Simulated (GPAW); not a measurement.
## Core-hole calculation of the Se K edge in Cs2Se (R-3m)

Aim: the near-edge shape at the Se K edge of Cs2Se (R-3m), and what the core hole does to it.

Main program and level: GPAW 26.7.0; X-ray absorption from dipole matrix elements to empty bands, plane-wave PAW LDA.

## (1) Starting point

It takes space group R-3m (No. 166, trigonal). The conventional cell has a = 5.978 Å, b = 5.978 Å, c = 14.614 Å, α = 90.00°, β = 90.00°, γ = 120.00°. Nearest to Cs lie 4 Se at 3.66 Å. Nearest to Se lie 8 Cs at 3.66 Å. Farther neighbours and most contacts between anions are not listed.

Coordinates:

```xyz
3
Lattice="2.9889 1.7257 4.8714 -2.9889 1.7257 4.8714 0.0000 -3.4513 4.8714" Properties=species:S:1:pos:R:3 pbc="T T T"
Cs    0.0000    0.0000    3.6616
Cs    0.0000    0.0000   10.9526
Se    0.0000    0.0000    0.0000
```

## (2) The field without a hole

The ground state comes first: it tells whether the system has a gap, which decides how the excited electron is treated.

File scf.py:

```python
import numpy as np
from ase import Atoms
from ase.parallel import parprint, paropen
from gpaw import GPAW, PW, FermiDirac, Mixer, MixerDif, setup_paths
from gpaw.test import gen
setup_paths.insert(0, '.')
gen('Se', name='nch1s', xcname='LDA', corehole=(1, 0, 0), write_xml=True)
from gpaw.mpi import world
world.barrier()

atoms = Atoms('Cs2Se',
    cell=[[2.98894639, 1.725669, 4.8714017],
     [-2.98894639, 1.725669, 4.8714017],
     [0, -3.451338, 4.8714017]],
    scaled_positions=[[0.25055012, 0.25055012, 0.25055012],
     [0.74944988, 0.74944988, 0.74944988],
     [0, 0, 0]],
    pbc=True)
atoms.calc = calc = GPAW(legacy_gpaw=True, mode=PW(430, force_complex_dtype=True), xc='LDA', setups={2: 'nch1s'},
    kpts={'size': (5, 5, 5), 'gamma': True}, occupations=FermiDirac(0.05),
    charge=0, mixer=Mixer(0.1, 5, 50), maxiter=150,
    convergence={'density': 0.0001, 'eigenstates': 1e-6}, txt='scf.txt')
energy = atoms.get_potential_energy() + calc.get_reference_energy()
ef = calc.get_fermi_level()
out = dict(energy=energy, fermi=ef, forces=atoms.get_forces().tolist())
parprint(f'all-electron energy {energy:.4f} eV, Fermi level {ef:.4f} eV')
ev = np.array([[calc.get_eigenvalues(k, s) for k in range(len(calc.get_ibz_k_points()))] for s in range(calc.get_number_of_spins())])
out['homo'], out['lumo'], out['counts'] = ev[ev < ef].max(), ev[ev > ef].min(), sorted(set((ev < ef).sum((0, 2)).tolist()))
out['filled'] = (ev[:, 0] < ef).sum(1).tolist()
import json
with paropen('out.json', 'w') as f:
    json.dump(out, f)
```

Started as:

```bash
OMP_NUM_THREADS=1 mpirun -n 4 gpaw python scf.py
```

Numbers of over 12 decimals in the logs are rounded to 6 here.

Output:

```text
Input parameters:
  convergence: {density: 0.0001,
                eigenstates: 1e-06}
  kpts: {gamma: True,
         size: (5, 5, 5)}
  maxiter: 150
  mixer: {backend: pulay,
          beta: 0.1,
          method: separate,
          nmaxold: 5,
          weight: 50}
  mode: {ecut: 430.0,
         force_complex_dtype: True,
         name: pw}
  occupations: {fixmagmom: False,
                name: fermi-dirac,
                width: 0.05}
  setups: {2: nch1s}

Initialize ...

[... PAW data sets ...]

Reference energy: -489285.704166  # eV

Spin-paired calculation

[... convergence settings ...]
Symmetries present (total): 4
  [... symmetry matrices ...]

125 k-points: 5 x 5 x 5 Monkhorst-Pack grid
39 k-points in the irreducible part of the Brillouin zone
       k-points in crystal coordinates                weights
   0:     0.00000000    0.00000000    0.00000000          1/125
   1:     0.00000000    0.00000000    0.20000000          2/125
   2:     0.00000000    0.00000000    0.40000000          2/125
   3:     0.20000000   -0.20000000    0.00000000          2/125
   4:     0.20000000   -0.20000000    0.20000000          4/125
   5:     0.20000000   -0.20000000    0.40000000          4/125
   6:     0.20000000    0.00000000   -0.40000000          4/125
   7:     0.20000000    0.00000000   -0.20000000          4/125
   8:     0.20000000    0.00000000    0.00000000          4/125
   9:     0.20000000    0.00000000    0.20000000          4/125
          ...
  38:     0.40000000    0.40000000    0.40000000          2/125

Wave functions: Plane wave expansion
  Cutoff energy: 430.000 eV
  Number of coefficients (min, max): 3035, 3101
  Pulay-stress correction: 0.000000 eV/Ang^3 (de/decut=0.000000)
  Using FFTW library
  Wavefunction extrapolation:
    Improved wavefunction reuse through dual PAW basis

Occupation numbers: Fermi-Dirac:
  width: 0.0500  # eV

Eigensolver
   Davidson(niter=2)

Densities:
  Coarse grid: 30*30*30 grid
  Fine grid: 60*60*60 grid
  Total Charge: 0.000000

Density mixing:
  Method: separate
  Backend: pulay
  Linear mixing parameter: 0.1
  old densities: 5
  Width of damping distribution: 1.1
  Damping of long wavelength oscillations: 50

[... Hamiltonian set-up ...]
Number of atoms: 3
Number of atomic orbitals: 14
Number of bands in calculation: 14
Number of valence electrons: 24
Bands to converge: occupied

... initialized

Initializing position-dependent things.

Density initialized from atomic densities
Creating initial wave functions:
  14 bands from LCAO basis set

       Cs

       Cs

       Se

Atomic positions and initial magnetic moments

Positions:
   0 Cs    -0.000000    0.000000    3.661591    ( 0.0000,  0.0000,  0.0000)
   1 Cs     0.000000    0.000000   10.952614    ( 0.0000,  0.0000,  0.0000)
   2 Se     0.000000    0.000000    0.000000    ( 0.0000,  0.0000,  0.0000)

Unit cell:
           periodic     x           y           z      points  spacing
  1. axis:    yes    2.988946    1.725669    4.871402    30     0.1627
  2. axis:    yes   -2.988946    1.725669    4.871402    30     0.1627
  3. axis:    yes    0.000000   -3.451338    4.871402    30     0.1627

  Lengths:   5.970116   5.970116   5.970116
  Angles:   60.086196  60.086196  60.086196

Effective grid spacing dv^(1/3) = 0.1774

iter:   1   -11.056000
iter:   2   -10.400790   -1.88  -0.98
iter:   3    -9.535692   -1.37  -1.07
iter:   4    -9.483965   -2.63  -1.38
iter:   5    -9.462330   -2.54  -1.56
iter:   6    -9.455308   -2.78  -1.92
iter:   7    -9.446978   -3.36  -2.12
iter:   8    -9.447205c  -4.30  -2.63
iter:   9    -9.446977c  -5.02  -2.82
iter:  10    -9.447077c  -5.39  -2.90
iter:  11    -9.447046c  -5.67  -2.89
iter:  12    -9.447004c  -5.29  -3.10
iter:  13    -9.447029c  -5.57  -3.17
iter:  14    -9.447004c  -6.09c -3.09
iter:  15    -9.447006c  -6.15c -3.15
iter:  16    -9.447014c  -6.02c -3.29
iter:  17    -9.447003c  -6.25c -3.42
iter:  18    -9.447001c  -6.77c -3.54
iter:  19    -9.447001c  -7.59c -3.72
iter:  20    -9.447000c  -7.53c -3.85
iter:  21    -9.447000c  -8.51c -4.07c

Converged after 21 iterations.

Dipole moment: (0.000000, -0.000000, -0.000000) |e|*Ang

Energy contributions relative to reference atoms: (reference = -489285.704166)

Kinetic:         +5.532734
Potential:       -3.877430
External:        +0.000000
XC:             -10.946274
Entropy (-ST):   -0.000000
Local:           -0.156031
SIC:             +0.000000
--------------------------
Free energy:     -9.447000
Extrapolated:    -9.447000

Showing only first 2 kpts
 Kpt  Band  Eigenvalues  Occupancy
  0    10      2.28465    2.00000
  0    11      2.28700    2.00000
  0    12      4.37709    0.00000
  0    13      8.11597    0.00000

  1    10      2.38266    2.00000
  1    11      2.38314    2.00000
  1    12      5.05546    0.00000
  1    13      7.00517    0.00000

Fermi level: 3.67784

Gap: 1.591 eV
Transition (v -> c):
  (s=0, k=28, n=11, [0.40, 0.00, 0.40]) -> (s=0, k=0, n=12, [0.00, 0.00, 0.00])
Direct/indirect transitions are different
Direct gap: 2.090 eV
Transition at: (s=0, k=0, n=11, [0.00, 0.00, 0.00])

Forces in eV/Ang:
  0 Cs    0.00000    0.00000   -0.00855
  1 Cs    0.00000   -0.00000    0.00855
  2 Se    0.00000    0.00000    0.00000
Scalar-relativistic atomic LDA calculation for Se (Selenium, Z=34)
Core hole in 1s state (1s occupation: 2.0)
600 radial gridpoints.
|------------------------------------------------|
|------------------------------------------------|
[... the atom generator's iteration count ...]

Energy contributions:
-------------------------
Kinetic:    +2473.673807
XC:           -84.568572
Potential:  -4815.191637
-------------------------
Total:      -2426.086403

state      eigenvalue         ekin         rmax
-----------------------------------------------
1s^2.0 :  -458.454063   585.610500        0.029
2s^2.0 :   -58.944272   113.958427        0.165
2p^6.0 :   -51.926385   111.024402        0.132
3s^2.0 :    -7.811225    26.858720        0.503
3p^6.0 :    -5.612216    24.321149        0.500
3d^10.0:    -1.962010    19.216000        0.451
4s^2.0 :    -0.642093     3.714776        1.502
4p^4.0 :    -0.244602     2.288913        1.798
-----------------------------------------------
(units: Bohr and Hartree)

Generating PAW setup
Kinetic energy of the core from tauc = 2487.595922257786
Cutoffs:
rc(s)=1.600
rc(p)=1.900
rc(d)=1.600
rc(vbar)=1.440
rc(comp)=1.600
rc(nct)=1.900

Kinetic energy of the core states: 2457.088603
Charge: 0.0
Core electrons: 28.0
Valence electrons: 6.0
Pseudo-core charge: 1.089569
Shape function alpha=3.906
Pseudo-electron charge 7.390631
state    eigenvalue         norm
--------------------------------
4s(2) :    -0.642093     1.095786
*s    :     0.357907
4p(4) :    -0.244602     1.027373
*p    :     0.755398
*d    :     0.000000
--------------------------------

Diagonalizing with gridspacing h=0.050

state   all-electron     PAW
-------------------------------
4s:      -0.642093    -0.642657
4p:      -0.244602    -0.244988
*d:                    0.040490
*f:                    0.073581
-------------------------------
all-electron energy -489295.1512 eV, Fermi level 3.6778 eV
```

Elapsed: 11 s, on 4 MPI ranks of Intel Xeon Platinum 8559C (Emerald Rapids), shared host; peak memory 0.2 GiB; 42 s of CPU time.

The mesh shows a gap of 1.59 eV, so the hole is first treated in a charged cell, without the excited electron.

## (3) Spectrum without a core hole, Se atom 3

This cheap baseline ignores the attraction of the hole: it shows the absorber's empty states as they are in the ground state. The data set with a hole of occupation 0 only carries the core orbital.

The absorber has 8 Cs at 3.66 Å (cubic, site symmetry -3m).

File xas.py:

```python
import numpy as np
from ase import Atoms
from ase.parallel import parprint, paropen
from gpaw import GPAW, PW, FermiDirac, Mixer, MixerDif, setup_paths
from gpaw.test import gen
setup_paths.insert(0, '.')
gen('Se', name='nch1s', xcname='LDA', corehole=(1, 0, 0), write_xml=True)
from gpaw.mpi import world
world.barrier()

atoms = Atoms('Cs2Se',
    cell=[[2.98894639, 1.725669, 4.8714017],
     [-2.98894639, 1.725669, 4.8714017],
     [0, -3.451338, 4.8714017]],
    scaled_positions=[[0.25055012, 0.25055012, 0.25055012],
     [0.74944988, 0.74944988, 0.74944988],
     [0, 0, 0]],
    pbc=True)
atoms.calc = calc = GPAW(legacy_gpaw=True, mode=PW(430, force_complex_dtype=True), xc='LDA', setups={2: 'nch1s'},
    kpts={'size': (5, 5, 5), 'gamma': True}, occupations=FermiDirac(0.02),
    charge=0, mixer=Mixer(0.1, 5, 50), maxiter=150,
    convergence={'density': 0.0001, 'eigenstates': 1e-6}, txt='scf.txt')
energy = atoms.get_potential_energy() + calc.get_reference_energy()
ef = calc.get_fermi_level()
out = dict(energy=energy, fermi=ef, forces=atoms.get_forces().tolist())
parprint(f'all-electron energy {energy:.4f} eV, Fermi level {ef:.4f} eV')
ev = np.array([[calc.get_eigenvalues(k, s) for k in range(len(calc.get_ibz_k_points()))] for s in range(calc.get_number_of_spins())])
out['homo'], out['lumo'], out['counts'] = ev[ev < ef].max(), ev[ev > ef].min(), sorted(set((ev < ef).sum((0, 2)).tolist()))
out['filled'] = (ev[:, 0] < ef).sum(1).tolist()

from ase.units import Ha
from gpaw.xas import dipole_matrix_elements
nb = int(calc.get_number_of_electrons() / 2) + 93
top, nb = nb, nb + 8 + nb // 12
nscf = calc.fixed_density(kpts={'size': (4, 4, 4), 'gamma': True}, nbands=nb,
    convergence={'bands': top, 'eigenstates': 5e-3}, maxiter=60, txt='nscf.txt')
cell = atoms.cell.array
ops = [cell.T @ U.T @ np.linalg.inv(cell.T) for U in nscf.wfs.kd.symmetry.op_scc]
filled = [12]  # bands filled in the ground state, by spin
E = np.arange(-25, 34, 0.1)
fwhm = np.interp(E, [4, 25], [2.33, 3.5])
Y, X, zero, highest = 0, 0, 1e9, 1e9
for spin in range(nscf.get_number_of_spins()):
    wfs = nscf.wfs
    mine = wfs.bd.get_slice()  # this rank's bands
    A = dipole_matrix_elements(wfs.setups[2])
    eps = np.zeros((wfs.kd.nibzkpts, nb))
    d = np.zeros((3, A.shape[1], wfs.kd.nibzkpts, nb), complex)
    for kpt in wfs.kpt_u:
        if kpt.s == spin and 2 in kpt.P_ani:
            eps[kpt.k, mine] = kpt.eps_n * Ha
            d[:, :, kpt.k, mine] = (kpt.weight * wfs.nspins / 2) ** 0.5 * np.inner(A, kpt.P_ani[2])
    world.sum(eps)
    world.sum(d)
    T = np.einsum('amkn,bmkn->abkn', d, d.conj()).real
    T = sum(np.einsum('ai,ijkn,bj->abkn', R, T, R) for R in ops) / len(ops)
    empty = np.ones_like(eps, bool) & (np.arange(nb) >= filled[spin])
    zero, highest = min(zero, eps[empty].min()), min(highest, eps[:, top - 1].min())
    lines = [(eps, T, empty)] if spin == 0 else lines + [(eps, T, empty)]
for eps, T, empty in lines:
    f = np.einsum('aakn->akn', T).reshape(3, -1)
    x = eps.ravel() - zero
    w = np.interp(x, E, fwhm) / 2.35482
    g = np.exp(-0.5 * ((E[:, None] - x) / w) ** 2) / (w * (2 * np.pi) ** 0.5)
    Y = Y + (f * empty.ravel()) @ g.T
    X = X + (f * ~empty.ravel()) @ g.T
out.update(E=E.round(2).tolist(), xas=Y.tolist(), xes=X.tolist(), zero=zero, valid=highest - zero, nk=len(eps), nb=nb)
for i in range(0, len(E), 10):
    parprint(f'{E[i]:7.2f}', *(f'{v:10.3e}' for v in Y[:, i]))
import json
with paropen('out.json', 'w') as f:
    json.dump(out, f)
```

Started as:

```bash
OMP_NUM_THREADS=1 mpirun -n 4 gpaw python xas.py
```

Output:

```text
Input parameters:
  convergence: {density: 0.0001,
                eigenstates: 1e-06}
  kpts: {gamma: True,
         size: (5, 5, 5)}
  maxiter: 150
  mixer: {backend: pulay,
          beta: 0.1,
          method: separate,
          nmaxold: 5,
          weight: 50}
  mode: {ecut: 430.0,
         force_complex_dtype: True,
         name: pw}
  occupations: {fixmagmom: False,
                name: fermi-dirac,
[...]
*p    :     0.755398
*d    :     0.000000
--------------------------------

Diagonalizing with gridspacing h=0.050

state   all-electron     PAW
-------------------------------
4s:      -0.642093    -0.642657
4p:      -0.244602    -0.244988
*d:                    0.040490
*f:                    0.073581
-------------------------------
all-electron energy -489295.1512 eV, Fermi level 3.2954 eV
[...]
32.00  9.688e-08  9.688e-08  9.666e-08
  33.00  9.734e-08  9.736e-08  9.702e-08
[key lines of the parts left out:]
Converged after 21 iterations.
Dipole moment: (0.000000, -0.000000, -0.000000) |e|*Ang
Free energy:     -9.447000
Fermi level: 3.29536
```

Elapsed: 27 s, on 4 MPI ranks; peak memory 0.29 GiB.

The Se K spectrum, Se atom 3, no core hole (energy from the lowest empty level; intensity scaled to a mean of 1 over the first 20 eV):

```tsv
E (eV)	intensity
-2.0	0.00
-1.5	0.01
-1.0	0.02
-0.5	0.06
0.0	0.14
0.5	0.26
1.0	0.41
1.5	0.57
2.0	0.73
2.5	0.89
3.0	1.02
3.5	1.12
4.0	1.21
4.5	1.30
5.0	1.43
5.5	1.57
6.0	1.66
6.5	1.63
7.0	1.49
7.5	1.30
8.0	1.13
8.5	1.01
9.0	0.95
9.5	0.91
10.0	0.88
10.5	0.85
11.0	0.82
11.5	0.82
12.0	0.84
12.5	0.90
13.0	0.98
13.5	1.04
14.0	1.06
14.5	1.04
15.0	0.99
15.5	0.94
16.0	0.92
16.5	0.93
17.0	0.96
17.5	0.98
18.0	0.98
18.5	0.95
19.0	0.91
19.5	0.87
20.0	0.85
20.5	0.85
21.0	0.88
21.5	0.91
22.0	0.93
22.5	0.92
23.0	0.90
23.5	0.87
24.0	0.84
24.5	0.83
25.0	0.85
25.5	0.88
26.0	0.93
26.5	0.99
27.0	1.04
27.5	1.07
28.0	1.09
28.5	1.09
29.0	1.09
29.5	1.07
30.0	1.06
30.5	1.03
31.0	1.01
31.5	1.00
32.0	0.99
```

Main maxima below 30 eV (height): 6.2 eV (1.67), 14.0 eV (1.06), 17.8 eV (0.99), 22.2 eV (0.93) and 28.4 eV (1.09). A K edge sees empty p states on the absorber.

The same matrix elements for filled bands give the Se K emission of Se atom 3 (ground-state approximation; energy from the lowest empty level, largest value 1):

```tsv
E (eV)	emission
-24.00	0.00
-23.25	0.00
-22.50	0.00
-21.75	0.00
-21.00	0.00
-20.25	0.00
-19.50	0.00
-18.75	0.00
-18.00	0.00
-17.25	0.00
-16.50	0.00
-15.75	0.00
-15.00	0.00
-14.25	0.00
-13.50	0.00
-12.75	0.00
-12.00	0.00
-11.25	0.00
-10.50	0.00
-9.75	0.01
-9.00	0.00
-8.25	0.00
-7.50	0.00
-6.75	0.00
-6.00	0.00
-5.25	0.00
-4.50	0.03
-3.75	0.17
-3.00	0.52
-2.25	0.92
-1.50	0.94
-0.75	0.55
0.00	0.18
0.75	0.04
1.50	0.00
2.25	0.00
3.00	0.00
```

Emission maxima: -1.8 eV (1.00).

## (4) Cell without a hole, the energy reference

The photon energy needs a difference of total energies, so the cell and mesh of the coming hole run are first run without a hole.

Edit scf.py of step 2 so:

```diff
@@ -11,5 +11,5 @@
 atoms = Atoms('Cs2Se',
-    cell=[[2.98894639, 1.725669, 4.8714017],
-     [-2.98894639, 1.725669, 4.8714017],
-     [0, -3.451338, 4.8714017]],
+    cell=[[0, -3.451338, 4.8714017],
+     [2.98894639, 1.725669, 4.8714017],
+     [-2.98894639, 1.725669, 4.8714017]],
     scaled_positions=[[0.25055012, 0.25055012, 0.25055012],
@@ -19,3 +19,3 @@
 atoms.calc = calc = GPAW(legacy_gpaw=True, mode=PW(430, force_complex_dtype=True), xc='LDA', setups={2: 'nch1s'},
-    kpts={'size': (5, 5, 5), 'gamma': True}, occupations=FermiDirac(0.05),
+    kpts={'size': (4, 4, 4), 'gamma': True}, occupations=FermiDirac(0.02),
     charge=0, mixer=Mixer(0.1, 5, 50), maxiter=150,
```

Started as:

```bash
OMP_NUM_THREADS=1 mpirun -n 4 gpaw python scf.py
```

Output:

```text
Input parameters:
  convergence: {density: 0.0001,
                eigenstates: 1e-06}
  kpts: {gamma: True,
         size: (4, 4, 4)}
  maxiter: 150
  mixer: {backend: pulay,
          beta: 0.1,
          method: separate,
          nmaxold: 5,
          weight: 50}
  mode: {ecut: 430.0,
         force_complex_dtype: True,
         name: pw}
  occupations: {fixmagmom: False,
                name: fermi-dirac,
[...]
4s(2) :    -0.642093     1.095786
*s    :     0.357907
4p(4) :    -0.244602     1.027373
*p    :     0.755398
*d    :     0.000000
--------------------------------

Diagonalizing with gridspacing h=0.050

state   all-electron     PAW
-------------------------------
4s:      -0.642093    -0.642657
4p:      -0.244602    -0.244988
*d:                    0.040490
*f:                    0.073581
-------------------------------
all-electron energy -489295.1510 eV, Fermi level 3.3353 eV
[key lines of the parts left out:]
Converged after 23 iterations.
Dipole moment: (0.000000, 0.000000, -0.000000) |e|*Ang
Free energy:     -9.446819
Fermi level: 3.33530
```

Wall time 8.3 s (4 MPI ranks); peak memory 0.19 GiB.

Reference energy: -489295.151 eV with the cores included.

(Part 1 of 3 ends here.)

[Banner, clock and machine lines of the logs are left out without a mark of their own.]

[Logs are printed without paths, hosts, clocks, repeated set-up lines and the standing remarks that a program may print on its own settings, such as how far it seeks lower states.]

[Hosts, paths, dates, database ids (printed as entryN), source tags and the programs' standing remarks are cut or masked in the printed files.]

[Lists of maxima count a maximum above −3 eV only where it reaches 4 % of the highest in the window and stands out from its surroundings by 2 % of it (1.5 % where it reaches 55 %); shoulders and weaker maxima are passed over, and of the rest the first, up to two pre-edge ones and the few strongest are named.]
